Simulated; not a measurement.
# Magnetic state of RbFe2As2 from several starts

Does RbFe2As2 prefer parallel or opposed moments?

Calculated with an electronic-structure code; PBEsol; plane-wave spin-polarised DFT, collinear, PAW, self-consistent single point; PAW set soft_1.

## 1. Set-up

It takes space group I4/mmm (No. 139, tetragonal). Conventional cell: a = 3.638 Å, b = 3.638 Å, c = 15.423 Å, α = 90.00°, β = 90.00°, γ = 90.00°. Rb has 8 As at 3.46 Å and 4 Rb at 3.64 Å nearest. Nearest to Fe lie 4 As at 2.38 Å and 4 Fe at 2.57 Å. As has 4 Fe at 2.38 Å and 4 Rb at 3.46 Å nearest. Farther neighbours are not listed.

## 2. Run 1 (ferro ++)

The density is converged from the given moments; the state reached depends on that start.

All moments start parallel, the simplest order.

input.yaml reads:

```yaml
crystal:
  lattice:
    - [-1.81905672, 1.81905672, 7.71132188]
    - [1.81905672, -1.81905672, 7.71132188]
    - [1.81905672, 1.81905672, -7.71132188]
  atoms:
    - { symbol: Rb, position: [0.0, 0.0, 0.0] }
    - { symbol: Fe, position: [0.75, 0.25, 0.5], spin: 2.8 }
    - { symbol: Fe, position: [0.25, 0.75, 0.5], spin: 2.8 }
    - { symbol: As, position: [0.34952521, 0.34952521, 0.0] }
    - { symbol: As, position: [0.65047479, 0.65047479, 0.0] }
magnetization:
  spin_polarized: true
kpoints:
  mp_grid: { grid: [16, 16, 16] }
hamiltonian:
  xc: pbesol
  pseudopotentials: { kind: paw, paw: { folder: soft_1 }, xc_functional: pbe }
scf:
  occupations: { method: fermi_dirac, width: 0.1 }
  lower_state_search: "off"
checkpoint:
  write: ground.run
  compress: false
  write_wavefunctions: false
  write_every: 100000
```

Command:

```console
$ dft run input.yaml --threads 4 --pin off --max-ram 8192MiB --backend cpu --events-out ev --progress --plain --runs-dir out
```

Numbers of over 12 decimals in the logs are rounded to 6 here.

Output:

```text
basis.fft_grid_basis auto: the FFT boxes are laid along the combinations [[1, 0, 1], [0, 1, 1], [0, 0, 1]] of the cell's own vectors, 3.638, 3.638 and 8.129 Å long. The dense box has 25×25×60 points. Along the cell's own vectors, as sized, it would have 60×60×60, 5.76 times as many. Of the 16 symmetry operations that the crystal satisfies within crystal.symmetry.tolerance (time reversal apart; of a slab, those that k [...]
Engine: dft, x86_64-unknown-linux-gnu
Pseudopotentials: kind: paw
Pseudopotential: Rb, paw, valence charge 9, recommended cutoff 420 eV (normal), soft_1/Rb.paw
Pseudopotential: Fe, paw, valence charge 16, recommended cutoff 420 eV (normal), soft_1/Fe.paw
Pseudopotential: As, paw, valence charge 15, recommended cutoff 420 eV (normal), soft_1/As.paw
Functional definition: PBEsol
  exchange = pbesol_x
  correlation = pbesol_c
Crystal: 5 atoms, lattice volume = 102.066 Å³
Basis set: ecut = 420 eV, 1973 PW (Γ), FFT grids on a1+a3, a2+a3, a3
Bands: 46, of which v1, the nominal top of the filled ones, is band 36 counted from 1 (35 counted from 0)
Symmetry: 16 space group operations
Space group: I4/mmm (ITA 139), of the structure as read, at distance tolerance 4.7e-5 Å
Magnetic group: BNS 139.531 (UNI 1191), of the structure as read, at distance tolerance 4.7e-5 Å
k-points: 349 of 4096
Non-local potential: Rb, projectors of the file, l = 0: 3, l = 1: 2, l = 2: 2
Non-local potential: Fe, projectors of the file, l = 0: 3, l = 1: 2, l = 2: 3, l = 3: 1
Non-local potential: As, projectors of the file, l = 0: 2, l = 1: 2, l = 2: 3, l = 3: 1
PAW form: soft (Blöchl's): semilocal exchange-correlation on the pseudo side does not see the compensation charge
PAW frozen core: Rb, regenerated for the run's functional, and the local potential with it (the file was generated under x = pbe(κ = 0.804, μ = 0.219515), c = pbe(β = 0.066725))
PAW frozen core: Fe, regenerated for the run's functional, and the local potential with it (the file was generated under x = pbe(κ = 0.804, μ = 0.219515), c = pbe(β = 0.066725))
PAW frozen core: As, regenerated for the run's functional, and the local potential with it (the file was generated under x = pbe(κ = 0.804, μ = 0.219515), c = pbe(β = 0.066725))
PAW one-centre angular grid: Rb, 110 points (default); XC on 64 Gauss nodes
PAW one-centre angular grid: Fe, 590 points (default); XC on 64 Gauss nodes
PAW one-centre angular grid: As, 590 points (default); XC on 64 Gauss nodes
Initial density: superposition of atomic densities (chi_scale 0.1, normalization cell, long waves kept (reshape's long-wave potential 0.15 eV rms))
Starting moments: Σ|m| = 5.6 μB on 2 of 5 sites
Initial wavefunctions: pseudopotential atomic-orbital guess
Functional: x = pbesol(κ = 0.804, μ = 0.123457), c = pbesol(β = 0.046)
SCF iter   1: F=—  HF=-21742.996258 eV  |F-HF|=—  |Δ(HF+E_count)|=         —  Δρ=8.88e-2 (↑3.42e-2 ↓8.88e-2)  dr2=1.02e1  dr2_m=2.85e0  M=2.800 μB ∫|m|=3.723 μB  β_m=0.30  ethr=3.10e-3  ⟨swp⟩=6.6  Hψ=120784  notcnv=0  defer=116
preconditioner: auto → Kerker (q_TF=auto, 2.568 Å⁻¹)  [metal: Δε(μ)=0.003 eV  Ē_g=8.958 eV  σ=0.100 eV  W_gap=0.01  n_scr=26 (ndim 8)  ℏωp=21.1 eV  f_vac=0.001  D(μ)=5.25/eV (n_scr^D=50)]
spin=Collinear: Kerker preconditioning applied to the charge; magnetization (m = ρ↑ − ρ↓) channel mixes plain (no charge-response kernel on spin).
SCF iter   2: F=—  HF=-21742.508631 eV  |F-HF|=—  |Δ(HF+E_count)|=   4.88e-1  Δρ=5.47e-2 (↑5.47e-2 ↓1.96e-2)  dr2=2.59e0  dr2_m=8.65e-1  M=3.438 μB ∫|m|=4.043 μB  β_m=0.30  ethr=3.10e-3  ⟨swp⟩=2.9  Hψ=54703  notcnv=0  defer=1252
SCF iter   3: F=—  HF=-21742.317341 eV  |F-HF|=—  |Δ(HF+E_count)|=   1.91e-1  Δρ=3.37e-2 (↑3.13e-2 ↓3.37e-2)  dr2=1.15e0  dr2_m=8.30e-1  M=2.961 μB ∫|m|=3.740 μB  β_m=0.30  ethr=3.10e-3  ⟨swp⟩=2.5  Hψ=45815  notcnv=0  defer=1126
SCF iter   4: F=—  HF=-21742.052299 eV  |F-HF|=—  |Δ(HF+E_count)|=   2.65e-1  Δρ=2.01e-2 (↑2.01e-2 ↓1.81e-2)  dr2=1.08e-1  dr2_m=3.31e-1  M=3.081 μB ∫|m|=3.786 μB  β_m=0.30  ethr=1.62e-3  ⟨swp⟩=3.1  Hψ=56679  notcnv=0  defer=1080
SCF iter   5: F=—  HF=-21742.087077 eV  |F-HF|=—  |Δ(HF+E_count)|=   3.48e-2  Δρ=1.83e-2 (↑1.83e-2 ↓1.56e-2)  dr2=6.78e-2  dr2_m=2.65e-1  M=2.947 μB ∫|m|=3.675 μB  β_m=0.30  ethr=1.53e-4  ⟨swp⟩=2.3  Hψ=44174  notcnv=0  defer=1064
SCF iter   6: F=—  HF=-21742.117711 eV  |F-HF|=—  |Δ(HF+E_count)|=   3.06e-2  Δρ=1.58e-2 (↑1.58e-2 ↓1.54e-2)  dr2=6.60e-3  dr2_m=2.25e-1  M=2.802 μB ∫|m|=3.559 μB  β_m=0.30  ethr=9.54e-5  ⟨swp⟩=2.0  Hψ=56422  notcnv=0  defer=1064
SCF iter   7: F=—  HF=-21742.139187 eV  |F-HF|=—  |Δ(HF+E_count)|=   2.15e-2  Δρ=1.60e-2 (↑1.25e-2 ↓1.60e-2)  dr2=2.35e-2  dr2_m=1.88e-1  M=2.668 μB ∫|m|=3.453 μB  β_m=0.30  ethr=9.30e-6  ⟨swp⟩=2.0  Hψ=45495  notcnv=0  defer=1060
SCF iter   8: F=—  HF=-21742.156812 eV  |F-HF|=—  |Δ(HF+E_count)|=   1.76e-2  Δρ=1.26e-2 (↑1.13e-2 ↓1.26e-2)  dr2=6.85e-3  dr2_m=1.33e-1  M=2.606 μB ∫|m|=3.385 μB  β_m=0.30  ethr=9.30e-6  ⟨swp⟩=2.1  Hψ=50362  notcnv=0  defer=1059
SCF iter   9: F=—  HF=-21742.168221 eV  |F-HF|=—  |Δ(HF+E_count)|=   1.14e-2  Δρ=1.05e-2 (↑9.71e-3 ↓1.05e-2)  dr2=3.00e-3  dr2_m=9.58e-2  M=2.552 μB ∫|m|=3.324 μB  β_m=0.30  ethr=9.30e-6  ⟨swp⟩=2.0  Hψ=50019  notcnv=0  defer=1059
SCF iter  10: F=—  HF=-21742.177135 eV  |F-HF|=—  |Δ(HF+E_count)|=   8.91e-3  Δρ=8.92e-3 (↑8.37e-3 ↓8.92e-3)  dr2=1.82e-3  dr2_m=6.98e-2  M=2.505 μB ∫|m|=3.269 μB  β_m=0.30  ethr=4.22e-6  ⟨swp⟩=2.0  Hψ=35291  notcnv=0  defer=1059
[...]
spin-set hold released at iteration 12 (site moments contracting): the magnetisation degrees of freedom join the quasi-Newton model from the next iteration; the mixer history was flushed
[...]
SCF iter  20: F=—  HF=-21742.201979 eV  |F-HF|=—  |Δ(HF+E_count)|=   8.98e-7  Δρ=2.98e-5 (↑1.53e-5 ↓2.98e-5)  dr2=1.65e-6  dr2_m=2.05e-7  M=2.156 μB ∫|m|=2.825 μB  β_m=0.85  ethr=6.29e-8  ⟨swp⟩=2.2  Hψ=46748  notcnv=0  defer=1078
SCF iter  21: F=—  HF=-21742.201980 eV  |F-HF|=—  |Δ(HF+E_count)|=   6.96e-7  Δρ=4.02e-5 (↑2.79e-5 ↓4.02e-5)  dr2=5.53e-6  dr2_m=6.06e-8  M=2.157 μB ∫|m|=2.826 μB  β_m=0.85  ethr=2.33e-9  ⟨swp⟩=2.0  Hψ=49878  notcnv=0  defer=1079
SCF iter  22: F=—  HF=-21742.201980 eV  |F-HF|=—  |Δ(HF+E_count)|=   4.14e-7  Δρ=8.25e-6 (↑4.80e-6 ↓8.25e-6)  dr2=1.44e-7  dr2_m=6.87e-9  M=2.157 μB ∫|m|=2.826 μB  β_m=0.77  ethr=2.33e-9  ⟨swp⟩=2.0  Hψ=38746  notcnv=0  defer=1079
iter 23 met the thresholds in force, and the SCF goes on: an eigenvalue changes by 0.81 meV, over its tolerance of 0.50 meV (output.eigenvalues, Limitations)
SCF iter  23: F=-21742.201980 eV  HF=-21742.201980 eV  |F-HF|=2.50e-8  |Δ(HF+E_count)|=   2.89e-8  Δρ=4.55e-6 (↑1.77e-6 ↓4.55e-6)  dr2=4.06e-8  dr2_m=2.95e-9  M=2.157 μB ∫|m|=2.826 μB  β_m=0.89  ethr=1.41e-10  ⟨swp⟩=2.9  Hψ=63590  notcnv=0
iter 24 met the thresholds in force, and the SCF goes on: an eigenvalue changes by 0.55 meV, over its tolerance of 0.50 meV (output.eigenvalues, Limitations)
SCF iter  24: F=-21742.201980 eV  HF=-21742.201980 eV  |F-HF|=1.20e-8  |Δ(HF+E_count)|=   1.81e-9  Δρ=2.38e-6 (↑1.30e-6 ↓2.38e-6)  dr2=1.54e-8  dr2_m=5.28e-10  M=2.157 μB ∫|m|=2.826 μB  β_m=1.00  ethr=5.72e-11  ⟨swp⟩=1.0  Hψ=71523  notcnv=0
Mixer restart at iter 24: flushing history
SCF iter  25: F=-21742.201978 eV  HF=-21742.201980 eV  |F-HF|=1.56e-6  |Δ(HF+E_count)|=   1.22e-7  Δρ=2.14e-5 (↑1.12e-5 ↓2.14e-5)  dr2=1.59e-6  dr2_m=2.90e-8  M=2.156 μB ∫|m|=2.825 μB  β_m=1.00  ethr=2.17e-11  ⟨swp⟩=2.9  Hψ=58794  notcnv=0  defer=1082  κ⁻¹=1.0e0(r=1)
SCF iter  26: F=-21742.201980 eV  HF=-21742.201980 eV  |F-HF|=4.74e-9  |Δ(HF+E_count)|=   1.23e-7  Δρ=1.07e-6 (↑4.52e-7 ↓1.07e-6)  dr2=5.73e-9  dr2_m=2.63e-10  M=2.157 μB ∫|m|=2.826 μB  ethr=2.17e-11  ⟨swp⟩=1.0  Hψ=93348  notcnv=0
SCF 1 converged in 26 iterations: F = -21742.201980 eV  dr2 = 5.73e-9
  greatest PAW one-centre occupation: 1.000 electrons in one spin orbital (limit 2), on the Fe atom at site 2 (counted from 0), in its partial waves of l = 1
SCF converged after 26 iterations
an eigenvalue changed by more than its tolerance at an iteration that met the thresholds in force, so the SCF went on 2 times, its first undamped step at iteration 24: the last check found none over its tolerance
Magnetization: 2.1567 μB (36.5784 up, 34.4216 down)
Absolute magnetization: 2.8236 μB (∫|ρ↑−ρ↓|, with the PAW one-centre terms)
Spin contamination: 0.1019 ħ² per cell (⟨S²⟩ above its minimum at these occupations)
Per-site moments (μB) at R_I (Å): [(-0.00887795, 1.429161), (1.205168, 0.981803), (1.205168, 0.981803), (-0.077602, 0.981803), (-0.077602, 0.981803)]
Free energy (F): -21742.201980 eV
Harris-Foulkes:  -21742.201980 eV  (|F-HF|=4.74e-9)
Internal energy: -21742.076356 eV  (E = F + TS)
E sigma→0 (E₀):  -21742.139168 eV
Entropy (-TS):   -0.125624 eV (-25.125 meV/atom)
Fermi energy:    10.456356 eV
--- Per-component energies (eV) ---
  E_band       = -1171.253511
  E_kinetic    = 1041.932451
  E_local      = -14344.702695  (includes V_loc(G=0)·N_el)
  E_nonlocal   = -11.926003
  E_hartree    = 6811.130910
  E_xc         = -483.726338
  E_vxc        = -561.216693  (∫ρ·V_xc dr)
  E_paw        = -9217.593977  (= ΣΔE_a)
  E_vpaw       = -917.608721  (= ΣTr[D̂ρ^β])
  E_aug_tail   = -0.002084  (compensation charges beyond the density's cutoff)
  E_ewald      = -5539.603555
  E_core_change = 2.414936  (= ΣΔE_core)
  E_smearing   = -0.125624  (= −TS)
  E_closure    = -0.000000  (closes the sum)
  Σ components = -21742.201980   (vs F -21742.201980, Δ=0.00e0)
```

It took 68 s on 4 threads of Intel Xeon Platinum 8488C (Sapphire Rapids), shared host; peak memory 2 GiB.

Site moment by atom:

```
atom  site moment (μB)
 Rb1             -0.01
 Fe2              1.21
 Fe3              1.21
 As4             -0.08
 As5             -0.08
```

The run ends ferromagnetic, with moments up to 1.21 μB.

## 3. Order 2, typed as antiferro +−

Now an order with opposed moments, at the same cutoff and smearing.

Edit input.yaml of step 2 so:

```diff
@@ -8,3 +8,3 @@
     - { symbol: Fe, position: [0.75, 0.25, 0.5], spin: 2.8 }
-    - { symbol: Fe, position: [0.25, 0.75, 0.5], spin: 2.8 }
+    - { symbol: Fe, position: [0.25, 0.75, 0.5], spin: -2.8 }
     - { symbol: As, position: [0.34952521, 0.34952521, 0.0] }
```

Output:

```text
[...]
Crystal: 5 atoms, lattice volume = 102.066 Å³
Basis set: ecut = 420 eV, 1973 PW (Γ), FFT grids on a1+a3, a2+a3, a3
Bands: 46, of which v1, the nominal top of the filled ones, is band 36 counted from 1 (35 counted from 0)
Symmetry: 8 space group operations
[...]
k-points: 349 of 4096 (time reversal used)
[...]
Starting moments: Σ|m| = 5.6 μB on 2 of 5 sites
Starting magnetic order: antiferromagnet; an inversion exchanges its spin sublattices: spin-degenerate at every k-point
[...]
SCF iter   1: F=—  HF=-21743.260644 eV  |F-HF|=—  |Δ(HF+E_count)|=         —  Δρ=6.20e-2 (↑6.20e-2 ↓6.20e-2)  dr2=1.12e1  dr2_m=2.10e0  M=-0.000 μB ∫|m|=3.818 μB  β_m=0.30  ethr=3.10e-3  ⟨swp⟩=6.2  Hψ=119958  notcnv=0  defer=430
[...]
SCF iter  25: F=-21742.115531 eV  HF=-21742.115531 eV  |F-HF|=3.83e-9  |Δ(HF+E_count)|=   7.41e-9  Δρ=1.14e-6 (↑1.14e-6 ↓4.00e-7)  dr2=4.10e-9  dr2_m=3.65e-10  M=-0.000 μB ∫|m|=3.451 μB  ethr=5.65e-11  ⟨swp⟩=1.0  Hψ=67960  notcnv=0
SCF 1 converged in 25 iterations: F = -21742.115531 eV  dr2 = 4.10e-9
[...]
SCF converged after 25 iterations
[...]
Magnetization: -0.0002 μB (35.4999 up, 35.5001 down)
Absolute magnetization: 3.4540 μB (∫|ρ↑−ρ↓|, with the PAW one-centre terms)
[...]
Per-site moments (μB) at R_I (Å): [(5.124141819902452e-7, 1.429161), (1.533163, 0.981803), (-1.533342, 0.981803), (2.934806050793877e-6, 0.981803), (2.934806051262764e-6, 0.981803)]
Free energy (F): -21742.115531 eV
[...]
Internal energy: -21741.933832 eV  (E = F + TS)
E sigma→0 (E₀):  -21742.024681 eV
Entropy (-TS):   -0.181699 eV (-36.340 meV/atom)
Fermi energy:    10.373976 eV
[...]
```

It took 2.1 min on 4 threads; peak memory 2.1 GiB.

Site moment by atom:

```
atom  site moment (μB)
 Rb1              0.00
 Fe2              1.53
 Fe3             -1.53
 As4              0.00
 As5              0.00
```

The run ends antiferromagnetic, with moments up to 1.53 μB, 17.3 meV an atom above the first run in free energy.

## 4. Order 3, typed as antiferro q=(0,0,1/2) +−+−

Wavevectors q are in fractions of the reciprocal vectors of the first cell as typed.

The cell is doubled to 10 atoms to hold this order.

input.yaml, the sections that differ from step 3:

```yaml
crystal:
  lattice:
    - [-1.81905672, 1.81905672, 7.71132188]
    - [1.81905672, -1.81905672, 7.71132188]
    - [3.63811344, 3.63811344, -15.42264376]
  atoms:
    - { symbol: Rb, position: [0.0, 0.0, 0.0] }
    - { symbol: Rb, position: [0.0, 0.0, 0.5] }
    - { symbol: Fe, position: [0.75, 0.25, 0.25], spin: 2.8 }
    - { symbol: Fe, position: [0.75, 0.25, 0.75], spin: -2.8 }
    - { symbol: Fe, position: [0.25, 0.75, 0.25], spin: 2.8 }
    - { symbol: Fe, position: [0.25, 0.75, 0.75], spin: -2.8 }
    - { symbol: As, position: [0.34952521, 0.34952521, 0.0] }
    - { symbol: As, position: [0.34952521, 0.34952521, 0.5] }
    - { symbol: As, position: [0.65047479, 0.65047479, 0.0] }
    - { symbol: As, position: [0.65047479, 0.65047479, 0.5] }
kpoints:
  mp_grid: { grid: [16, 16, 8] }
# magnetization, hamiltonian, scf, checkpoint: as in step 3
```

Output:

```text
[...]
Crystal: 10 atoms, lattice volume = 204.132 Å³
Basis set: ecut = 420 eV, 3973 PW (Γ), FFT grids on a1+a2+a3, a2, −a1+a2
Bands: 92, of which v1, the nominal top of the filled ones, is band 71 counted from 1 (70 counted from 0)
Symmetry: 8 space group operations
[...]
k-points: 333 of 2048
[...]
Starting moments: Σ|m| = 11.2 μB on 4 of 10 sites
[...]
Free energy (F): -43484.306182 eV
[...]
Internal energy: -43484.004803 eV  (E = F + TS)
E sigma→0 (E₀):  -43484.155493 eV
Entropy (-TS):   -0.301378 eV (-30.138 meV/atom)
Fermi energy:    10.282907 eV
[...]
[key lines of the parts left out:]
SCF converged after 18 iterations
Magnetization: 0.0000 μB (71.0000 up, 71.0000 down)
```

It took 2.3 min on 4 threads; peak memory 5.7 GiB.

Site moment by atom:

```
atom  site moment (μB)
 Rb1              0.00
 Rb2              0.00
 Fe3              1.32
 Fe4             -1.32
 Fe5              1.32
 Fe6             -1.32
 As7              0.00
 As8              0.00
 As9              0.00
As10              0.00
```

The run ends antiferromagnetic, with moments up to 1.32 μB, 9.78 meV an atom above the first run in free energy.

## 5. Run 4 (antiferro q=(0,1/2,0) +−+−)

The density is converged from the given moments; the state reached depends on that start.

The cell is doubled to 10 atoms to hold this order.

This run holds the same structure in another cell (b 8.129 → 16.258 Å, c 16.258 → 8.129 Å).

input.yaml, the sections that differ from step 4:

```yaml
crystal:
  lattice:
    - [-1.81905672, 1.81905672, 7.71132188]
    - [3.63811344, -3.63811344, 15.42264376]
    - [1.81905672, 1.81905672, -7.71132188]
  atoms:
    - { symbol: Rb, position: [0.0, 0.0, 0.0] }
    - { symbol: Rb, position: [0.0, 0.5, 0.0] }
    - { symbol: Fe, position: [0.75, 0.125, 0.5], spin: 2.8 }
    - { symbol: Fe, position: [0.75, 0.625, 0.5], spin: -2.8 }
    - { symbol: Fe, position: [0.25, 0.375, 0.5], spin: 2.8 }
    - { symbol: Fe, position: [0.25, 0.875, 0.5], spin: -2.8 }
    - { symbol: As, position: [0.34952521, 0.174762605, 0.0] }
    - { symbol: As, position: [0.34952521, 0.674762605, 0.0] }
    - { symbol: As, position: [0.65047479, 0.325237395, 0.0] }
    - { symbol: As, position: [0.65047479, 0.825237395, 0.0] }
kpoints:
  mp_grid: { grid: [16, 8, 16] }
# magnetization, hamiltonian, scf, checkpoint: as in step 4
```

Output:

```text
[...]
Crystal: 10 atoms, lattice volume = 204.132 Å³
Basis set: ecut = 420 eV, 3959 PW (Γ), FFT grids on a1+a3, a2+2a3, a3
Bands: 92, of which v1, the nominal top of the filled ones, is band 71 counted from 1 (70 counted from 0)
Symmetry: 4 space group operations
[...]
k-points: 554 of 2048
[...]
Starting moments: Σ|m| = 11.2 μB on 4 of 10 sites
[...]
Free energy (F): -43484.441827 eV
[...]
Internal energy: -43484.245262 eV  (E = F + TS)
E sigma→0 (E₀):  -43484.343545 eV
Entropy (-TS):   -0.196566 eV (-19.657 meV/atom)
Fermi energy:    10.367891 eV
[...]
[key lines of the parts left out:]
SCF converged after 25 iterations
Magnetization: 0.0000 μB (71.0000 up, 71.0000 down)
```

Wall time 4.6 min (4 threads); peak memory 7.3 GiB; 18 min of CPU time.

The run ends antiferromagnetic, with moments up to 1.59 μB, 3.79 meV an atom below the first run in free energy.

## 6. The states side by side

Lowest of the starts tried; no proof of the ground state. Ranking, by row:

```
               typed order        final state  order kept  energy over the lowest (meV an atom)  energy (meV a magnetic atom)  largest moment (μB)  net moment (μB a cell)  atoms
antiferro q=(0,1/2,0) +-+-  antiferromagnetic         yes                                     0                             0                1.593                       0     10
                  ferro ++      ferromagnetic         yes                                 3.787                         9.467                1.205                   2.157      5
antiferro q=(0,0,1/2) +-+-  antiferromagnetic         yes                                 13.56                         33.91                1.316                       0     10
              antiferro +-  antiferromagnetic         yes                                 21.08                         52.69                1.533                       0      5
```

## 7. Results

```json
{
 "lowest state found": "antiferromagnetic (typed antiferro q=(0,1/2,0) +−+−)",
 "largest site moment in that state": "1.59 μB",
 "net moment a cell in that state": "0 μB",
 "next state": "ferromagnetic, 9.47 meV a magnetic atom higher"
}
```

In words: Of the runs that finished, the antiferromagnetic state from the start «antiferro q=(0,1/2,0) +−+−» lies lowest, with moments up to 1.59 μB, 9.5 meV a magnetic atom below the next, a ferromagnetic state. These are free energies at a smearing of 0.1 eV; extrapolated to zero width the step to the next state is 16.3 meV a magnetic atom.

Caveats: Only free energies at a smearing of 0.1 eV are compared; with states at the Fermi level the differences shift at zero width. Only 4 distinct collinear end states were compared; further patterns, canted and longer-period orders are not in the ranking. The cell is a computed entry of a database, at its computed volume; whether it is the phase that this substance takes at low temperature was not checked, so the results belong to this structure alone. The program's own search for lower states was off in the run that this rests on.

[Logs and program files are shortened in this print: banners, set-up blocks, solver, clock and traceback lines can be left out without a mark of their own.]

[Logs are printed without paths, hosts, clocks, repeated set-up lines and the standing remarks that a program may print on its own settings, such as how far it seeks lower states.]

[Hosts, paths, dates, database ids (printed as entryN), source tags and the programs' standing remarks are cut or masked in the printed files.]

[Where a cell is said to come from a database of computed structures, the database is the Materials Project.]
